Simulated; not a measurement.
# P_Si (+1) in a 108-atom cell of SiC (P6_3mc), part 2 of 2

Wanted: the geometry of P_Si at charge +1 in SiC (P6_3mc), and the states that it brings. We take a cell of 108 host atoms with 1 Si taken out and 1 P put in.

Plane-wave PAW DFT, r2SCAN; relaxation and single points of a defect supercell at fixed charge in a uniform background.

So far: The starting structure; Geometry, r2SCAN.

## Step 3: Single point

Level of this step: plane-wave PAW DFT, r2SCAN; single point of a charged defect supercell on the structure relaxed with r2SCAN; PAW set soft_1.

The relaxed structure is kept and the sampling changed to a 2×2×2 shifted mesh. This run also reports how far each state near the gap is spread.

The sampling is now a 2×2×2 shifted mesh.

The input, qp1.point/input.yaml:

```yaml
crystal:
  checkpoint: "../qp1.relax.run"
  host: checkpoint
total_charge: 1
basis:
  ecutwfc: 500
  xc_grid: 2
hamiltonian:
  xc: r2scan
  pseudopotentials: { kind: paw, paw: { folder: soft_1 } }
kpoints:
  mp_grid: { grid: [2, 2, 2], shift: [0.5, 0.5, 0.5] }
scf:
  occupations: { method: fermi_dirac, width: 0.01 }
  max_iter: 60
output:
  forces: true
  eigenvalues: true
  charged_corrections:
    epsilon: [7.09, 7.09, 7.35]
    static_epsilon: [10.43, 10.43, 10.95]
    defect_position: [0.666667, 0.666667, 0.499722]
  eigenstates: { localisation: true }
  populations: true
  band_densities: [{ bands: [v1, v1] }, { bands: [c1, c1] }]
  write_density: true
  write_potential: true
  volumetric_format: npy
checkpoint:
  read: "../qp1.relax.run"
  write: "../qp1.point.run"
  compress: false
  write_wavefunctions: false
  write_every: 100000
```

The run is started by

```console
> dft run input.yaml --threads 4 --pin off --max-ram 15073MiB --backend cpu --events-out ev --progress --plain --runs-dir out
```

Numbers of over 12 decimals in the logs are rounded to 6 here.

The program printed:

```text
[...]
crystal.checkpoint: the structure is that of <dir>, a `relax` run, at its step 6: its result, under r2scan at a charge of 1 e; 108 atoms read, 0 with a starting moment; crystal.structure_sha256 for this input is
[...]
Crystal: 108 atoms, lattice volume = 1116.095 Å³
Basis set: ecut = 500 eV, 28399 PW (Γ), exchange–correlation on 144×144×240 points (8 copies of the dense FFT grid, shifted against one another)
Bands: 324, of which v1, the nominal top of the filled ones, is band 216 counted from 1 (215 counted from 0)
Symmetry: 1 space group operations
[...]
k-points: 4 of 8 (time reversal used)
[...]
SCF iter   6: F=-48261.824847 eV  HF=-48261.824847 eV  |F-HF|=1.09e-8  |Δ(HF+E_count)|=   7.43e-8  Δρ=1.61e-6  dr2=3.35e-8  dr2_τ=3.15e-9  ethr=2.31e-11  ⟨swp⟩=15.2  Hψ=10082  notcnv=0
SCF 1 converged in 6 iterations: F = -48261.824847 eV  dr2 = 3.35e-8
[...]
SCF converged after 6 iterations
Free energy (F): -48261.824847 eV
[...]
Internal energy: -48261.824847 eV  (E = F + TS)
E sigma→0 (E₀):  -48261.824847 eV
Fermi energy:    10.684373 eV
[...]
--- Forces (eV/Å), atoms counted from 1 ---
  atom   1  Si     0.04092846    -0.02337609     0.03105074
  atom   2  Si    -0.03517875     0.02226209     0.03266799
  [... 26 atoms left out ...]
  atom  29  Si     0.04293341    -0.01714930     0.02908568
  [... 20 atoms left out ...]
  atom  50  Si    -0.03599776     0.00386005     0.02655505
  [... 2 atoms left out ...]
  atom  53  Si     0.05890591    -0.00783678     0.04049964
  [... 5 atoms left out ...]
  atom  59  C     -0.03821003     0.03206307    -0.03332508
  [... 11 atoms left out ...]
  atom  71  C      0.02313050    -0.01616853    -0.02733266
  [... 17 atoms left out ...]
  atom  89  Si     0.03595286    -0.02612881     0.02868418
  [... 8 atoms left out ...]
  atom  98  Si    -0.01813480     0.03439092     0.02528352
  [... 2 atoms left out ...]
  atom 101  P      0.00421906    -0.00479777     0.00731275
  [... 2 atoms left out ...]
  atom 104  C      0.04802714    -0.02799768     0.02117736
  [... 2 atoms left out ...]
  atom 107  C     -0.05160722     0.01500615    -0.03433482
  [... 1 atom left out ...]
  max |Σ_I F_I| component: 9.07e-2 eV/Å
[...]
F Makov-Payne    = n/a  (the rows are of the electrons' constant alone; dft place-levels tells what screens the charge)
[...]
--- Band table (eV) ---
[...]
[... further k-points left out ...]
--- Löwdin populations: 108 sites ---
  site symbol       q [e]
     0     Si      2.9258
     1     Si      2.9255
  [... 26 atoms left out ...]
    28     Si      2.9479
  [... 20 atoms left out ...]
    49     Si      2.9313
  [... 2 atoms left out ...]
    52     Si      2.9479
  [... 5 atoms left out ...]
    58      C      4.9085
  [... 11 atoms left out ...]
    70      C      4.9085
  [... 17 atoms left out ...]
    88     Si      2.9479
  [... 8 atoms left out ...]
    97     Si      2.9312
  [... 2 atoms left out ...]
   100      P      3.7165
  [... 2 atoms left out ...]
   103      C      4.9258
  [... 2 atoms left out ...]
   106      C      4.9085
  [... 1 atom left out ...]
  spilling = 0.010172 (of n_electrons = 432.000000)
--- Band densities, each state counted as filled ---
  window                                       electrons  max residual (eV)  cut levels
  bands: [v1, v1]                               2.000000             2.2e-9           0
  bands: [c1, c1]                               2.000000             4.7e-4           0
```

Elapsed: 2.9 min, on 4 threads of Arm Neoverse V2, shared host; peak memory 8 GiB.

Under r2SCAN at a 2×2×2 shifted mesh the largest force component on this structure is 0.07 eV/Å.

States next to the filling edge at the first k-point, on the run's own zero (eigenstates.tsv). The participation number counts the atoms that a state is spread over, of 108; bands count from 0.

| spin | band | energy (eV) | occupation | participation | largest share on | share |
| --- | --- | --- | --- | --- | --- | --- |
| both | 210 | 8.705 | 2.00 | 65.2 | C12 | 0.03 |
| both | 211 | 8.791 | 2.00 | 71.3 | C44 | 0.03 |
| both | 212 | 8.916 | 2.00 | 76.8 | C7 | 0.03 |
| both | 213 | 8.952 | 2.00 | 73.2 | C24 | 0.03 |
| both | 214 | 9.039 | 2.00 | 70.9 | C91 | 0.02 |
| both | 215 | 9.167 | 2.00 | 75.8 | C12 | 0.02 |
| both | 216 | 12.197 | 0.00 | 76.4 | P101 | 0.03 |
| both | 217 | 12.227 | 0.00 | 87.2 | P101 | 0.03 |
| both | 218 | 12.523 | 0.00 | 87.5 | Si28 | 0.02 |
| both | 219 | 12.555 | 0.00 | 80.5 | Si64 | 0.02 |
| both | 220 | 12.780 | 0.00 | 98.4 | P101 | 0.02 |

Under r2SCAN at the first k-point of a 2×2×2 shifted mesh, the highest filled state is spread over 76 of 108 atoms, and the lowest empty one, 3.03 eV above it, is spread over 76 of 108 atoms.

Valence electrons by atom (Löwdin), nearest atoms first, with the excess over far atoms of the same element, which can also hold differences between inequivalent host sites (the log counts sites from 0):

```
atom  distance from the centre (Å)  electrons  excess
P101                          0.01      3.717       -
C104                          1.83      4.926  -0.046
 C59                          1.83      4.908  -0.064
C107                          1.83      4.908  -0.064
 C71                          1.83      4.909  -0.064
Si89                          3.08      2.948   0.012
Si29                          3.08      2.948   0.012
Si50                          3.08      2.931  -0.004
```

Smooth density of the highest filled band in the ac plane at fractional y = 0.667, through the centre, with atoms of Si and C and P within 0.45 Å of it.

Values in units of 1e-2 Å⁻³, 13 rows by 16 columns, each cell a mean:
```
0.3 0.1 0.1 0.1 0.2 0.3 0.1 0.1 0.1 0.1 0.2 0.2 0.1 0.1 0.1 0.2
1.3 0.6 0.1 0.2 0.8 1.2 0.9 0.2 0.1 0.5 1.1 1.1 0.3 0.1 0.3 1.0
0.2 0.1 0.1 0.1 0.2 0.2 0.1 0.1 0.1 0.1 0.2 0.1 0.1 0.0 0.1 0.2
0.0 0.0 0.3 0.2 0.0 0.0 0.0 0.2 0.3 0.1 0.0 0.0 0.1 0.3 0.1 0.0
0.0 0.0 0.1 0.1 0.0 0.0 0.0 0.1 0.1 0.1 0.0 0.0 0.0 0.1 0.1 0.0
0.0 0.0 0.1 0.0 0.0 0.0 0.0 0.1 0.1 0.0 0.0 0.0 0.1 0.1 0.0 0.0
0.1 0.1 0.1 0.1 0.0 0.0 0.0 0.1 0.1 0.0 0.0 0.0 0.0 0.1 0.0 0.0
0.6 0.2 0.0 0.0 0.2 0.5 0.3 0.0 0.0 0.1 0.3 0.3 0.1 0.0 0.0 0.3
0.4 0.1 0.0 0.1 0.4 0.5 0.2 0.0 0.0 0.1 0.3 0.2 0.1 0.0 0.1 0.5
0.0 0.1 0.2 0.2 0.0 0.0 0.0 0.2 0.2 0.1 0.0 0.0 0.1 0.2 0.1 0.0
0.0 0.2 0.5 0.3 0.0 0.0 0.1 0.4 0.4 0.1 0.0 0.0 0.3 0.5 0.1 0.0
0.0 0.0 0.1 0.1 0.1 0.0 0.0 0.1 0.1 0.1 0.0 0.0 0.0 0.1 0.1 0.0
0.1 0.3 0.5 0.6 0.3 0.1 0.2 0.4 0.6 0.4 0.1 0.1 0.4 0.6 0.5 0.2
```
Columns run along a (9.2 Å), rows up along c (15.1 Å). Atoms in or near the plane, at fractional coordinates: Si at (0.00, 0.50), Si at (0.00, 0.00), C at (0.00, 0.87), C at (0.00, 0.37), Si at (0.33, 0.50), Si at (0.33, 0.00), C at (0.33, 0.87), C at (0.33, 0.37), P at (0.67, 0.50), Si at (0.67, 0.00), C at (0.67, 0.87), C at (0.67, 0.38).

Smooth density of the lowest empty band in the ac plane at fractional y = 0.667, through the centre, with atoms of Si and C and P within 0.45 Å of it.

Ten steps, logarithmic in the rise over the least value, from '0' (0.00 × 1e-2 Å⁻³) to '9' (1.40 × 1e-2 Å⁻³), each cell a mean:
```
33322233323433343334434443
55443444423333444554433344
65433334554322345665332246
87433445675444456765454457
54455554433567654434677654
01345543103567653114677652
43345654433456655434576654
87765566777764677777655788
99874578889875789988756899
99863467888764689998535799
98644556888653579998655679
66777765566666777789876445
56787776456667887689866555
76666655666555666777654457
86322235775322246764221257
75333333554344444554454446
43345543233455542234454434
01244431001234320001233200
11134420001233210001344200
44432222333322344332222344
66543234445443455544323556
55431123344322344443212455
43212222222111123321121123
11123322112233322112334332
```
Columns run along a (9.2 Å), rows up along c (15.1 Å). Atoms in or near the plane, at fractional coordinates: Si at (0.00, 0.50), Si at (0.00, 0.00), C at (0.00, 0.87), C at (0.00, 0.37), Si at (0.33, 0.50), Si at (0.33, 0.00), C at (0.33, 0.87), C at (0.33, 0.37), P at (0.67, 0.50), Si at (0.67, 0.00), C at (0.67, 0.87), C at (0.67, 0.38).

Valence density in the ac plane at fractional y = 0.667, through the centre, with atoms of Si and C and P within 0.45 Å of it. It is the smooth field of the valence electrons, not physical close to the nuclei.

Values in e/Å³, 13 rows by 16 columns, each cell a mean:
```
0.6 0.3 0.2 0.2 0.4 0.6 0.4 0.2 0.2 0.3 0.6 0.5 0.3 0.1 0.2 0.5
1.5 0.8 0.3 0.4 1.1 1.6 1.1 0.4 0.3 0.8 1.5 1.4 0.5 0.3 0.5 1.3
0.4 0.3 0.2 0.3 0.3 0.4 0.3 0.3 0.2 0.3 0.4 0.3 0.3 0.2 0.3 0.3
0.1 0.2 0.6 0.5 0.2 0.1 0.2 0.5 0.6 0.2 0.1 0.1 0.4 0.6 0.4 0.1
0.1 0.2 0.4 0.4 0.2 0.1 0.1 0.4 0.4 0.2 0.1 0.1 0.3 0.5 0.3 0.1
0.2 0.3 0.4 0.3 0.3 0.2 0.2 0.3 0.4 0.3 0.3 0.3 0.3 0.4 0.3 0.2
0.2 0.4 0.3 0.4 0.3 0.2 0.3 0.4 0.4 0.6 0.4 0.5 0.5 0.3 0.4 0.3
1.2 0.5 0.2 0.2 0.8 1.2 0.7 0.2 0.2 0.6 1.3 1.1 0.4 0.1 0.3 1.0
1.1 0.6 0.3 0.4 0.8 1.1 0.8 0.4 0.3 0.6 1.0 0.9 0.5 0.3 0.5 1.0
0.1 0.2 0.3 0.3 0.1 0.1 0.1 0.3 0.3 0.2 0.1 0.1 0.2 0.3 0.2 0.1
0.1 0.3 0.7 0.6 0.2 0.1 0.2 0.5 0.7 0.3 0.1 0.1 0.4 0.7 0.4 0.1
0.1 0.2 0.3 0.2 0.1 0.1 0.1 0.2 0.3 0.2 0.1 0.1 0.2 0.3 0.2 0.1
0.2 0.4 0.5 0.5 0.4 0.2 0.4 0.5 0.5 0.4 0.2 0.3 0.5 0.5 0.5 0.3
```
Columns run along a (9.2 Å), rows up along c (15.1 Å). Atoms in or near the plane, at fractional coordinates: Si at (0.00, 0.50), Si at (0.00, 0.00), C at (0.00, 0.87), C at (0.00, 0.37), Si at (0.33, 0.50), Si at (0.33, 0.00), C at (0.33, 0.87), C at (0.33, 0.37), P at (0.67, 0.50), Si at (0.67, 0.00), C at (0.67, 0.87), C at (0.67, 0.38).

From the caveats of place-levels on the r2SCAN run of this state at a 2×2×2 shifted mesh, each cut to its opening words:

- charge +1: how wide its charge is, is not read beside other atoms or cores, and a band state would take no correction

## Step 4: Summary of results

| Item | Value |
| --- | --- |
| charge | +1 |
| total moment | none, the run has no spin polarisation |
| energy gained in the first finished relaxation of this state as set up | 3.78 eV, from the randomly displaced start |
| largest displacement from the ideal sites | 0.06 Å |
| neighbours of P101 | C 1.83, C 1.83, C 1.83, C 1.83, Si 3.09, Si 3.09, Si 3.09, Si 3.09, Si 3.09, Si 3.09, Si 3.09, Si 3.09, Si 3.09, Si 3.09 Å |
| move of P101 off its site | 0.01 Å |
| highest filled state at the first k-point | spread over 76 of 108 atoms |
| lowest empty state at the first k-point | 3.03 eV above it, spread over 76 of 108 atoms |

**Reading.** At charge +1 the cell relaxes by 3.78 eV from its start (a figure that depends in part on that start) in its first finished relaxation; after the last one (r2SCAN) atoms stand up to 0.06 Å from the ideal sites; at the first k-point the highest filled state is spread over 76 of 108 atoms and the lowest empty one lies 3.03 eV above it. place-levels (r2SCAN) holds charge +1 at 0 μB, and puts (+1/0) at 2.41 eV (with band filling) above the valence top, with a gap of 2.37 eV. The energy fell by 3.776 eV from the randomly displaced start; against the sites as typed, C104 ends farthest off, by 0.06 Å, once the mean shift is taken out. Against a neutral run at the same places, place-levels reads the difference in charge as wide (3.46 Å where it is widest against the cell, wide from 1.39 Å); the carrier so read can be that of either run. Keep in mind: r2SCAN makes the gap too small and tends to spread out bound carriers.

[Logs are printed without paths, hosts, clocks, repeated set-up lines and the standing remarks that a program may print on its own settings, such as how far it seeks lower states.]

[Hosts, paths, dates, database ids (printed as entryN), source tags and the programs' standing remarks are cut or masked in the printed files.]

[A defect's name tells the site on which it was built; relaxed atoms can leave that site.]

[For some hosts the program warned that the k-mesh of the response run may be too coarse for force constants and the static dielectric constant; such warnings are not shown here.]
